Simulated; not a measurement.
# Charge state 0 of Si_i (6-fold void) in SiO2 (P3_121)

How does the lattice of SiO2 (P3_121) respond to Si_i (6-fold void) at charge 0, and which states lie at the filling edge? The model is a cell of 72 host atoms with 1 Si put in.

Method: plane-wave PAW DFT, r2SCAN; relaxation and single points of a defect supercell.

### 1. Set-up

The cell holds 73 atoms: 25 Si and 48 O. Its edges and angles: a = 9.842 Å, b = 9.842 Å, c = 10.833 Å, α = 90.0°, β = 90.0°, γ = 120.0°. It derives from SiO2 (space group P3_121). Nearest the centre at fractional (0.497, 0.163, 0.100): Si73 at 0.00 Å, O8 at 2.21 Å, O42 at 2.22 Å, O23 at 2.22 Å, O43 at 2.22 Å, Si3 at 2.37 Å, O18 at 2.44 Å, O49 at 2.55 Å.

Known beforehand: the electronic dielectric constant, (2.49, 2.49, 2.52), and the static one, (4.64, 4.64, 4.86), computed on the host (DFPT, PBEsol, on the r2SCAN cell), and a cell off the functional's own equilibrium shifts the ionic part.

The cell's shortest repeat is 9.8 Å.

### 2. Relaxation, r2SCAN

Each atom starts 0.05 Å or so off its site in a random direction. Forces are taken at one point at (¼, ¼, ¼).

File q0.relax/input.yaml:

```yaml
crystal:
  lattice:
    - [9.84220413, 0.0, 0.0]
    - [-4.92110207, 8.52359881, 0.0]
    - [0.0, 0.0, 10.83306953]
  atoms:
    - { symbol: Si, position: [0.26551436, 0.26551436, 0.0] }
    - { symbol: Si, position: [0.0, 0.23448564, 0.33333333] }
    - { symbol: Si, position: [0.23448564, 0.0, 0.16666667] }
    - { symbol: O, position: [0.13451903, 0.2066065, 0.39229212] }
    - { symbol: O, position: [0.2933935, 0.42791253, 0.05895878] }
    - { symbol: O, position: [0.07208747, 0.36548097, 0.22562545] }
    - { symbol: O, position: [0.2066065, 0.13451903, 0.10770788] }
    - { symbol: O, position: [0.36548097, 0.07208747, 0.27437455] }
    - { symbol: O, position: [0.42791253, 0.2933935, 0.44104122] }
    - { symbol: Si, position: [0.26551436, 0.26551436, 0.5] }
    - { symbol: Si, position: [0.0, 0.23448564, 0.83333333] }
    - { symbol: Si, position: [0.23448564, 0.0, 0.66666667] }
    - { symbol: O, position: [0.13451903, 0.2066065, 0.89229212] }
    - { symbol: O, position: [0.2933935, 0.42791253, 0.55895878] }
    - { symbol: O, position: [0.07208747, 0.36548097, 0.72562545] }
    - { symbol: O, position: [0.2066065, 0.13451903, 0.60770788] }
    - { symbol: O, position: [0.36548097, 0.07208747, 0.77437455] }
    - { symbol: O, position: [0.42791253, 0.2933935, 0.94104122] }
    - { symbol: Si, position: [0.26551436, 0.76551436, 0.0] }
    - { symbol: Si, position: [0.0, 0.73448564, 0.33333333] }
    - { symbol: Si, position: [0.23448564, 0.5, 0.16666667] }
    - { symbol: O, position: [0.13451903, 0.7066065, 0.39229212] }
    - { symbol: O, position: [0.2933935, 0.92791253, 0.05895878] }
    - { symbol: O, position: [0.07208747, 0.86548097, 0.22562545] }
    - { symbol: O, position: [0.2066065, 0.63451903, 0.10770788] }
    - { symbol: O, position: [0.36548097, 0.57208747, 0.27437455] }
    - { symbol: O, position: [0.42791253, 0.7933935, 0.44104122] }
    - { symbol: Si, position: [0.26551436, 0.76551436, 0.5] }
    - { symbol: Si, position: [0.0, 0.73448564, 0.83333333] }
    - { symbol: Si, position: [0.23448564, 0.5, 0.66666667] }
    - { symbol: O, position: [0.13451903, 0.7066065, 0.89229212] }
    - { symbol: O, position: [0.2933935, 0.92791253, 0.55895878] }
    - { symbol: O, position: [0.07208747, 0.86548097, 0.72562545] }
    - { symbol: O, position: [0.2066065, 0.63451903, 0.60770788] }
    - { symbol: O, position: [0.36548097, 0.57208747, 0.77437455] }
    - { symbol: O, position: [0.42791253, 0.7933935, 0.94104122] }
    - { symbol: Si, position: [0.76551436, 0.26551436, 0.0] }
    - { symbol: Si, position: [0.5, 0.23448564, 0.33333333] }
    - { symbol: Si, position: [0.73448564, 0.0, 0.16666667] }
    - { symbol: O, position: [0.63451903, 0.2066065, 0.39229212] }
    - { symbol: O, position: [0.7933935, 0.42791253, 0.05895878] }
    - { symbol: O, position: [0.57208747, 0.36548097, 0.22562545] }
    - { symbol: O, position: [0.7066065, 0.13451903, 0.10770788] }
    - { symbol: O, position: [0.86548097, 0.07208747, 0.27437455] }
    - { symbol: O, position: [0.92791253, 0.2933935, 0.44104122] }
    - { symbol: Si, position: [0.76551436, 0.26551436, 0.5] }
    - { symbol: Si, position: [0.5, 0.23448564, 0.83333333] }
    - { symbol: Si, position: [0.73448564, 0.0, 0.66666667] }
    - { symbol: O, position: [0.63451903, 0.2066065, 0.89229212] }
    - { symbol: O, position: [0.7933935, 0.42791253, 0.55895878] }
    - { symbol: O, position: [0.57208747, 0.36548097, 0.72562545] }
    - { symbol: O, position: [0.7066065, 0.13451903, 0.60770788] }
    - { symbol: O, position: [0.86548097, 0.07208747, 0.77437455] }
    - { symbol: O, position: [0.92791253, 0.2933935, 0.94104122] }
    - { symbol: Si, position: [0.76551436, 0.76551436, 0.0] }
    - { symbol: Si, position: [0.5, 0.73448564, 0.33333333] }
    - { symbol: Si, position: [0.73448564, 0.5, 0.16666667] }
    - { symbol: O, position: [0.63451903, 0.7066065, 0.39229212] }
    - { symbol: O, position: [0.7933935, 0.92791253, 0.05895878] }
    - { symbol: O, position: [0.57208747, 0.86548097, 0.22562545] }
    - { symbol: O, position: [0.7066065, 0.63451903, 0.10770788] }
    - { symbol: O, position: [0.86548097, 0.57208747, 0.27437455] }
    - { symbol: O, position: [0.92791253, 0.7933935, 0.44104122] }
    - { symbol: Si, position: [0.76551436, 0.76551436, 0.5] }
    - { symbol: Si, position: [0.5, 0.73448564, 0.83333333] }
    - { symbol: Si, position: [0.73448564, 0.5, 0.66666667] }
    - { symbol: O, position: [0.63451903, 0.7066065, 0.89229212] }
    - { symbol: O, position: [0.7933935, 0.92791253, 0.55895878] }
    - { symbol: O, position: [0.57208747, 0.86548097, 0.72562545] }
    - { symbol: O, position: [0.7066065, 0.63451903, 0.60770788] }
    - { symbol: O, position: [0.86548097, 0.57208747, 0.77437455] }
    - { symbol: O, position: [0.92791253, 0.7933935, 0.94104122] }
    - { symbol: Si, position: [0.496901, 0.162989, 0.099574] }
  host:
    repeats: [2, 2, 2]
    atoms:
      - { symbol: Si, position: [0.53102872, 0.53102872, 0.0] }
      - { symbol: Si, position: [0.0, 0.46897128, 0.66666667] }
      # ... 7 more atoms of the perfect host
basis:
  ecutwfc: 500
  xc_grid: 2
hamiltonian:
  xc: r2scan
  pseudopotentials: { kind: paw, paw: { folder: soft_1 } }
kpoints:
  mp_grid: { grid: [1, 1, 1], shift: [0.25, 0.25, 0.25] }
scf:
  occupations: { method: fixed }
  max_iter: 80
output:
  forces: true
  charged_corrections:
    epsilon: [2.49, 2.49, 2.52]
    static_epsilon: [4.64, 4.64, 4.86]
    defect_position: [0.496901, 0.162989, 0.099574]
relax:
  f_tol: 0.02
  max_steps: 80
  random_displacement: { amplitude: 0.05, seed: 2436 }
checkpoint:
  write: "../q0.relax.run"
  compress: false
  write_wavefunctions: true
  write_every: 100000
```

Command:

```
dft run input.yaml --threads 8 --pin off --max-ram 22609MiB --backend cpu --events-out ev --progress --plain --runs-dir out
```

Numbers of over 12 decimals in the logs are rounded to 6 here.

Output:

```text
[... repeated set-up lines and file paths are left out, and long positions are rounded to six places ...]
Engine: dft, aarch64-unknown-linux-gnu
Pseudopotentials: kind: paw
Pseudopotential: Si, paw, valence charge 4, recommended cutoff 500 eV (meta_gga), soft_1/Si.paw
Pseudopotential: O, paw, valence charge 6, recommended cutoff 500 eV (meta_gga), soft_1/O.paw
Functional definition: r2SCAN
  parameter k0 = 0.174
  parameter k1 = 0.065
  parameter a1 = 4.9479
  exchange = r2scan_x(k0 = k0, k1 = k1, a1 = a1)
  correlation = r2scan_c
Crystal: 73 atoms, lattice volume = 908.797 Å³
Basis set: ecut = 500 eV, 23025 PW (Γ), exchange–correlation on 144×144×160 points (8 copies of the dense FFT grid, shifted against one another)
Bands: 267, of which v1, the nominal top of the filled ones, is band 194 counted from 1 (193 counted from 0)
Symmetry: 1 space group operations
k-points: 1
Non-local potential: Si, projectors of the file, l = 0: 2, l = 1: 2, l = 2: 1
Non-local potential: O, projectors of the file, l = 0: 2, l = 1: 2, l = 2: 1
PAW form: soft (Blöchl's): semilocal exchange-correlation on the pseudo side does not see the compensation charge
PAW frozen core: Si, regenerated for the run's functional (the file was generated under x = pbe(κ = 0.804, μ = 0.219515), c = pbe(β = 0.066725))
PAW frozen core: O, regenerated for the run's functional (the file was generated under x = pbe(κ = 0.804, μ = 0.219515), c = pbe(β = 0.066725))
PAW one-centre angular grid: Si, 302 points (default); XC on 160 Gauss nodes
PAW one-centre angular grid: O, 302 points (default); XC on 160 Gauss nodes
Initial density: superposition of atomic densities (chi_scale 0.1, normalization cell, long waves kept (reshape's long-wave potential 0.29 eV rms))
Initial wavefunctions: pseudopotential atomic-orbital guess
Functional: x = r2scan, c = r2scan; τ floored in thin density (d = 2e-4 eV/Å³)
SCF iter   1: F=—  HF=-43377.857574 eV  |F-HF|=—  |Δ(HF+E_count)|=         —  Δρ=1.30e-1  dr2=1.44e2  dr2_τ=1.65e1  ethr=3.10e-3  ⟨swp⟩=5.0  Hψ=874  notcnv=0  defer=71
preconditioner: auto → Resta (q_TF=auto, 2.367 Å⁻¹)  ε∞=2.9  [insulator: Δε(μ)=1.093 eV  Ē_g=15.119 eV  n_scr=212 (ndim 8)  ℏωp=21.0 eV  f_vac=0.004  ε∞_Penn≈2.9]
SCF iter   2: F=—  HF=-43344.863706 eV  |F-HF|=—  |Δ(HF+E_count)|=    3.30e1  Δρ=4.44e-2  dr2=1.09e1  dr2_τ=2.75e0  ethr=3.10e-3  ⟨swp⟩=4.0  Hψ=624  notcnv=0  defer=71
SCF iter   3: F=—  HF=-43347.507188 eV  |F-HF|=—  |Δ(HF+E_count)|=    2.64e0  Δρ=2.14e-2  dr2=2.49e0  dr2_τ=1.65e-1  ethr=2.82e-3  ⟨swp⟩=3.0  Hψ=209  notcnv=0  defer=71
SCF iter   4: F=—  HF=-43347.933368 eV  |F-HF|=—  |Δ(HF+E_count)|=   4.26e-1  Δρ=2.90e-3  dr2=7.24e-2  dr2_τ=6.73e-3  ethr=6.42e-4  ⟨swp⟩=4.0  Hψ=477  notcnv=0  defer=71
SCF iter   5: F=—  HF=-43347.959474 eV  |F-HF|=—  |Δ(HF+E_count)|=   2.61e-2  Δρ=3.01e-3  dr2=8.34e-2  dr2_τ=5.80e-3  ethr=1.87e-5  ⟨swp⟩=4.0  Hψ=401  notcnv=0  defer=71
SCF iter   6: F=—  HF=-43347.946200 eV  |F-HF|=—  |Δ(HF+E_count)|=   1.33e-2  Δρ=5.86e-4  dr2=3.87e-3  dr2_τ=2.32e-4  ethr=1.87e-5  ⟨swp⟩=3.0  Hψ=444  notcnv=0  defer=71
SCF iter   7: F=—  HF=-43347.947073 eV  |F-HF|=—  |Δ(HF+E_count)|=   8.74e-4  Δρ=4.18e-4  dr2=1.52e-3  dr2_τ=1.06e-4  ethr=9.98e-7  ⟨swp⟩=3.0  Hψ=397  notcnv=0  defer=71
SCF iter   8: F=—  HF=-43347.947039 eV  |F-HF|=—  |Δ(HF+E_count)|=   3.45e-5  Δρ=1.47e-4  dr2=2.14e-4  dr2_τ=8.16e-6  ethr=3.93e-7  ⟨swp⟩=2.0  Hψ=303  notcnv=0  defer=71
SCF iter   9: F=—  HF=-43347.947041 eV  |F-HF|=—  |Δ(HF+E_count)|=   1.76e-6  Δρ=3.65e-5  dr2=1.38e-5  dr2_τ=6.43e-7  ethr=5.52e-8  ⟨swp⟩=2.0  Hψ=365  notcnv=0  defer=71
SCF iter  10: F=-43347.947043 eV  HF=-43347.947044 eV  |F-HF|=2.43e-7  |Δ(HF+E_count)|=   2.95e-6  Δρ=1.33e-5  dr2=1.35e-6  dr2_τ=1.37e-7  ethr=2.58e-9  ⟨swp⟩=5.0  Hψ=807  notcnv=0
SCF 1 converged in 10 iterations: F = -43347.947043 eV  dr2 = 1.35e-6
  greatest PAW one-centre occupation: 0.880 electrons in one spin orbital (limit 2), on the O atom at site 42 (counted from 0), in its partial waves of l = 0
relax step   1: F+E_penalty+E_count = -43347.94704339 eV  Δ(F+E_penalty+E_count) = +0.000e0 eV  max|allowed force component| = 5.438e0 eV/Å  Δτ_max = 0.0000 Å  (10 SCF iters, dr2 threshold 1.00e-5 eV, accepted)
[... the SCF cycles and remarks between the steps are left out from here to the last step ...]
relax step   2: F+E_penalty+E_count = -43351.21175966 eV  Δ(F+E_penalty+E_count) = -3.265e0 eV  max|allowed force component| = 3.832e0 eV/Å  Δτ_max = 0.1214 Å  (6 SCF iters, dr2 threshold 1.00e-4 eV, accepted)
relax step   3: F+E_penalty+E_count = -43353.81345946 eV  Δ(F+E_penalty+E_count) = -2.602e0 eV  max|allowed force component| = 1.330e0 eV/Å  Δτ_max = 0.2000 Å  (7 SCF iters, dr2 threshold 1.00e-4 eV, accepted)
relax step   4: F+E_penalty+E_count = -43354.42630936 eV  Δ(F+E_penalty+E_count) = -6.128e-1 eV  max|allowed force component| = 8.002e-1 eV/Å  Δτ_max = 0.1112 Å  (6 SCF iters, dr2 threshold 1.00e-4 eV, accepted)
relax step   5: F+E_penalty+E_count = -43354.69619152 eV  Δ(F+E_penalty+E_count) = -2.699e-1 eV  max|allowed force component| = 9.633e-1 eV/Å  Δτ_max = 0.1933 Å  (6 SCF iters, dr2 threshold 7.72e-5 eV, accepted)
relax step   6: F+E_penalty+E_count = -43354.84341868 eV  Δ(F+E_penalty+E_count) = -1.472e-1 eV  max|allowed force component| = 3.438e-1 eV/Å  Δτ_max = 0.0501 Å  (5 SCF iters, dr2 threshold 1.00e-4 eV, accepted)
relax step   7: F+E_penalty+E_count = -43354.79067872 eV  Δ(F+E_penalty+E_count) = +5.274e-2 eV  max|allowed force component| = 3.441e-1 eV/Å  Δτ_max = 0.2000 Å  (7 SCF iters, dr2 threshold 1.51e-5 eV, rejected (line search))
relax step   8: F+E_penalty+E_count = -43354.93221324 eV  Δ(F+E_penalty+E_count) = -8.879e-2 eV  max|allowed force component| = 8.054e-2 eV/Å  Δτ_max = 0.1000 Å  (9 SCF iters, accepted)
relax step   9: F+E_penalty+E_count = -43354.94367988 eV  Δ(F+E_penalty+E_count) = -1.147e-2 eV  max|allowed force component| = 8.423e-2 eV/Å  Δτ_max = 0.0714 Å  (8 SCF iters, dr2 threshold 4.05e-7 eV, accepted)
relax step  10: F+E_penalty+E_count = -43354.93957971 eV  Δ(F+E_penalty+E_count) = +4.100e-3 eV  max|allowed force component| = 8.202e-2 eV/Å  Δτ_max = 0.0721 Å  (8 SCF iters, dr2 threshold 4.43e-7 eV, rejected (line search))
relax step  11: F+E_penalty+E_count = -43354.94075984 eV  Δ(F+E_penalty+E_count) = +2.920e-3 eV  max|allowed force component| = 1.864e-1 eV/Å  Δτ_max = 0.0230 Å  (8 SCF iters, rejected (line search))
relax step  12: F+E_penalty+E_count = -43354.94734791 eV  Δ(F+E_penalty+E_count) = -3.668e-3 eV  max|allowed force component| = 4.331e-2 eV/Å  Δτ_max = 0.0115 Å  (8 SCF iters, accepted)
relax step  13: F+E_penalty+E_count = -43354.94799632 eV  Δ(F+E_penalty+E_count) = -6.484e-4 eV  max|allowed force component| = 1.218e-2 eV/Å  Δτ_max = 0.0073 Å  (7 SCF iters, dr2 threshold 4.96e-7 eV, accepted)
iter 1 solved again at ethr=1.66e-11 eV; its pass at ethr=3.10e-3 eV (dr2=6.46e-8 eV) is discarded
SCF iter   1: F=—  HF=-43354.947996 eV  |F-HF|=—  |Δ(HF+E_count)|=         —  Δρ=3.00e-6  dr2=6.44e-8  dr2_τ=3.98e-9  ethr=1.66e-11  ⟨swp⟩=1.0  Hψ=608  notcnv=0  defer=68
SCF iter   2: F=-43354.947996 eV  HF=-43354.947996 eV  |F-HF|=5.85e-9  |Δ(HF+E_count)|=   1.39e-8  Δρ=1.32e-6  dr2=1.32e-8  dr2_τ=5.76e-10  ethr=1.66e-11  ⟨swp⟩=4.0  Hψ=755  notcnv=0
SCF 14 converged in 2 iterations: F = -43354.947996 eV  dr2 = 1.32e-8
relax step  14: F+E_penalty+E_count = -43354.94799633 eV  Δ(F+E_penalty+E_count) = -1.452e-8 eV  max|allowed force component| = 1.217e-2 eV/Å  Δτ_max = 0.0000 Å  (2 SCF iters, accepted)
NSCF: frozen V_eff on 1 k-points
the band table was solved once a step of the walk had ended and its energy, with any forces and stress, was formed, with the checks that follow a solve (1440 applications of the Hamiltonian). They found nothing against the state; [...]
iter 1 solved again at ethr=3.41e-12 eV; its pass at ethr=3.10e-3 eV (dr2=1.32e-8 eV) is discarded
SCF iter   1: F=—  HF=-43354.947996 eV  |F-HF|=—  |Δ(HF+E_count)|=         —  Δρ=1.32e-6  dr2=1.32e-8  dr2_τ=5.74e-10  ethr=3.41e-12  ⟨swp⟩=2.0  Hψ=939  notcnv=0
SCF iter   2: F=-43354.947996 eV  HF=-43354.947996 eV  |F-HF|=9.31e-10  |Δ(HF+E_count)|=   2.88e-9  Δρ=6.28e-7  dr2=3.52e-9  dr2_τ=1.07e-10  ethr=3.40e-12  ⟨swp⟩=3.0  Hψ=466  notcnv=0
SCF 15 converged in 2 iterations: F = -43354.947996 eV  dr2 = 3.52e-9
NSCF: frozen V_eff on 1 k-points
the band table was solved once a step of the walk had ended and its energy, with any forces and stress, was formed, with the checks that follow a solve (914 applications of the Hamiltonian). They found nothing against the state; [...]
SCF converged after 2 iterations
Free energy (F): -43354.947996 eV
Harris-Foulkes:  -43354.947996 eV  (|F-HF|=9.31e-10)
Internal energy: -43354.947996 eV  (E = F + TS)
E sigma→0 (E₀):  -43354.947996 eV
Fermi energy:    5.470483 eV
--- Per-component energies (eV) ---
  E_band       = -1840.162059
  E_kinetic    = 9446.846049
  E_local      = -23259.686138  (includes V_loc(G=0)·N_el)
  E_nonlocal   = 3012.576166
  E_hartree    = 8558.059813
  E_xc         = -4777.499791
  E_vxc        = -6278.085398  (∫ρ·V_xc dr)
  E_paw        = -20920.250385  (= ΣΔE_a)
  E_vpaw       = -2268.685604  (= ΣTr[D̂ρ^β])
  E_aug_tail   = 0.013556  (compensation charges beyond the density's cutoff)
  E_vtau       = 390.739471  (kinetic-family band-sum trace: ∫τ·v_τ [+ j·A + Jᵃ·Aᵃ] dr)
  E_ewald      = -15411.563265
  E_core_change = -3.444001  (= ΣΔE_core)
  E_smearing   = -0.000000  (= −TS)
  E_closure    = -0.000000  (closes the sum)
  Σ components = -43354.947996   (vs F -43354.947996, Δ=0.00e0)
--- Forces (eV/Å), atoms counted from 1 ---
  atom   1  Si    -0.00059302     0.00273864    -0.00178495
  atom   2  Si    -0.00165365    -0.00067954     0.00297597
  atom   3  Si    -0.00669156    -0.01131583     0.00165792
  [... 4 atoms left out ...]
  atom   8  O     -0.00055695    -0.00242585    -0.00333168
  [... 9 atoms left out ...]
  atom  18  O      0.00569183     0.00123082     0.00949793
  [... 4 atoms left out ...]
  atom  23  O     -0.00170627     0.00153908     0.00343856
  [... 13 atoms left out ...]
  atom  37  Si     0.00171063    -0.00039996    -0.00263267
  atom  38  Si     0.00486689     0.00278294     0.00120128
  [... 3 atoms left out ...]
  atom  42  O     -0.00538249    -0.00719610    -0.00922222
  atom  43  O      0.00676399    -0.00271308     0.00302191
  [... 5 atoms left out ...]
  atom  49  O      0.00271558    -0.00137294     0.00061293
  [... 23 atoms left out ...]
  atom  73  Si    -0.00229726     0.01215393    -0.00051639
  max |Σ_I F_I| component: 1.87e-3 eV/Å
--- Band table (eV) ---
  k-point 0: bands = ["-18.3600", "-18.2097", "-17.8399", "-17.7791", [... 259 left out ...] "15.0651", "15.1339", "15.2185", "15.2339"]
--- Relaxed structure (14 steps of the walk, 11 accepted, 0 SCFs on fresh bases) ---
  F+E_penalty+E_count = -43354.94799633 eV   max|allowed force component| = 1.217e-2 eV/Å
  atoms:
    - { symbol: Si, position: [0.248411, 0.252907, -0.002623] }
    - { symbol: Si, position: [-0.002821, 0.227245, 0.337444] }
    - { symbol: Si, position: [0.246091, 0.011990, 0.162537] }
    [... 4 atoms left out ...]
    - { symbol: O, position: [0.334937, 0.072037, 0.303239] }
    [... 9 atoms left out ...]
    - { symbol: O, position: [0.425169, 0.273098, 0.949858] }
    [... 4 atoms left out ...]
    - { symbol: O, position: [0.265571, 0.898831, 0.059090] }
    [... 13 atoms left out ...]
    - { symbol: Si, position: [0.753131, 0.265807, 0.003714] }
    - { symbol: Si, position: [0.488619, 0.230836, 0.345127] }
    [... 3 atoms left out ...]
    - { symbol: O, position: [0.574041, 0.347347, 0.216571] }
    - { symbol: O, position: [0.733257, 0.132683, 0.107006] }
    [... 5 atoms left out ...]
    - { symbol: O, position: [0.664097, 0.236763, 0.862927] }
    [... 23 atoms left out ...]
    - { symbol: Si, position: [0.499732, 0.199202, 0.083151] }
```

The job ended after 3.4 min (8 threads of Arm Neoverse V2, shared host; peak memory 2.1 GiB; 19 min of CPU time).

Step by step:

| step | energy less that of the first step (eV) | largest force component (eV/Å) |
| --- | --- | --- |
| 1 | 0.0000 | 5.4378 |
| 2 | -3.2647 | 3.8322 |
| 3 | -5.8664 | 1.3304 |
| 4 | -6.4793 | 0.8002 |
| 5 | -6.7491 | 0.9633 |
| 6 | -6.8964 | 0.3438 |
| 7 | -6.8436 | 0.3441 |
| 8 | -6.9852 | 0.0805 |
| 9 | -6.9966 | 0.0842 |
| 10 | -6.9925 | 0.0820 |
| 11 | -6.9937 | 0.1864 |
| 12 | -7.0003 | 0.0433 |
| 13 | -7.0010 | 0.0122 |
| 14 | -7.0010 | 0.0122 |

Relaxation steps 7, 10, 11 were tried and not accepted.

The atoms that moved most (Å, from the sites as typed, ahead of the random displacement, the mean shift of all atoms taken out):

| atom | dx | dy | dz | length |
| --- | --- | --- | --- | --- |
| O8 | -0.296 | -0.001 | 0.317 | 0.433 |
| O49 | 0.148 | 0.256 | -0.314 | 0.431 |
| Si73 | -0.145 | 0.308 | -0.174 | 0.382 |
| O41 | 0.300 | 0.119 | 0.146 | 0.354 |
| O7 | -0.250 | -0.199 | -0.141 | 0.349 |
| O23 | -0.126 | -0.249 | 0.005 | 0.279 |
| O43 | 0.276 | -0.017 | -0.004 | 0.277 |
| O51 | -0.186 | 0.134 | -0.021 | 0.230 |

The largest force component ends at 0.0122 eV/Å, within the tolerance of 0.02 eV/Å. The energy fell by 7.00 eV, counted from the randomly displaced start.

Neighbours of Si73 at the end:

| atom | distance (Å) |
| --- | --- |
| O42 | 1.919 |
| O18 | 1.920 |
| Si37 | 2.399 |
| Si3 | 2.401 |
| O43 | 2.699 |
| O23 | 2.703 |
| O49 | 2.801 |
| O8 | 2.802 |

Among the atoms that came to bonding distance: O18–Si73 1.92 Å (from 2.44).

(Continued in part 2 of 2.)

[Logs are printed without paths, hosts, clocks, repeated set-up lines and the standing remarks that a program may print on its own settings, such as how far it seeks lower states.]

[Hosts, paths, dates, database ids (printed as entryN), source tags and the programs' standing remarks are cut or masked in the printed files.]

[A defect's name tells the site on which it was built; relaxed atoms can leave that site.]

[For some hosts the program warned that the k-mesh of the response run may be too coarse for force constants and the static dielectric constant; such warnings are not shown here.]
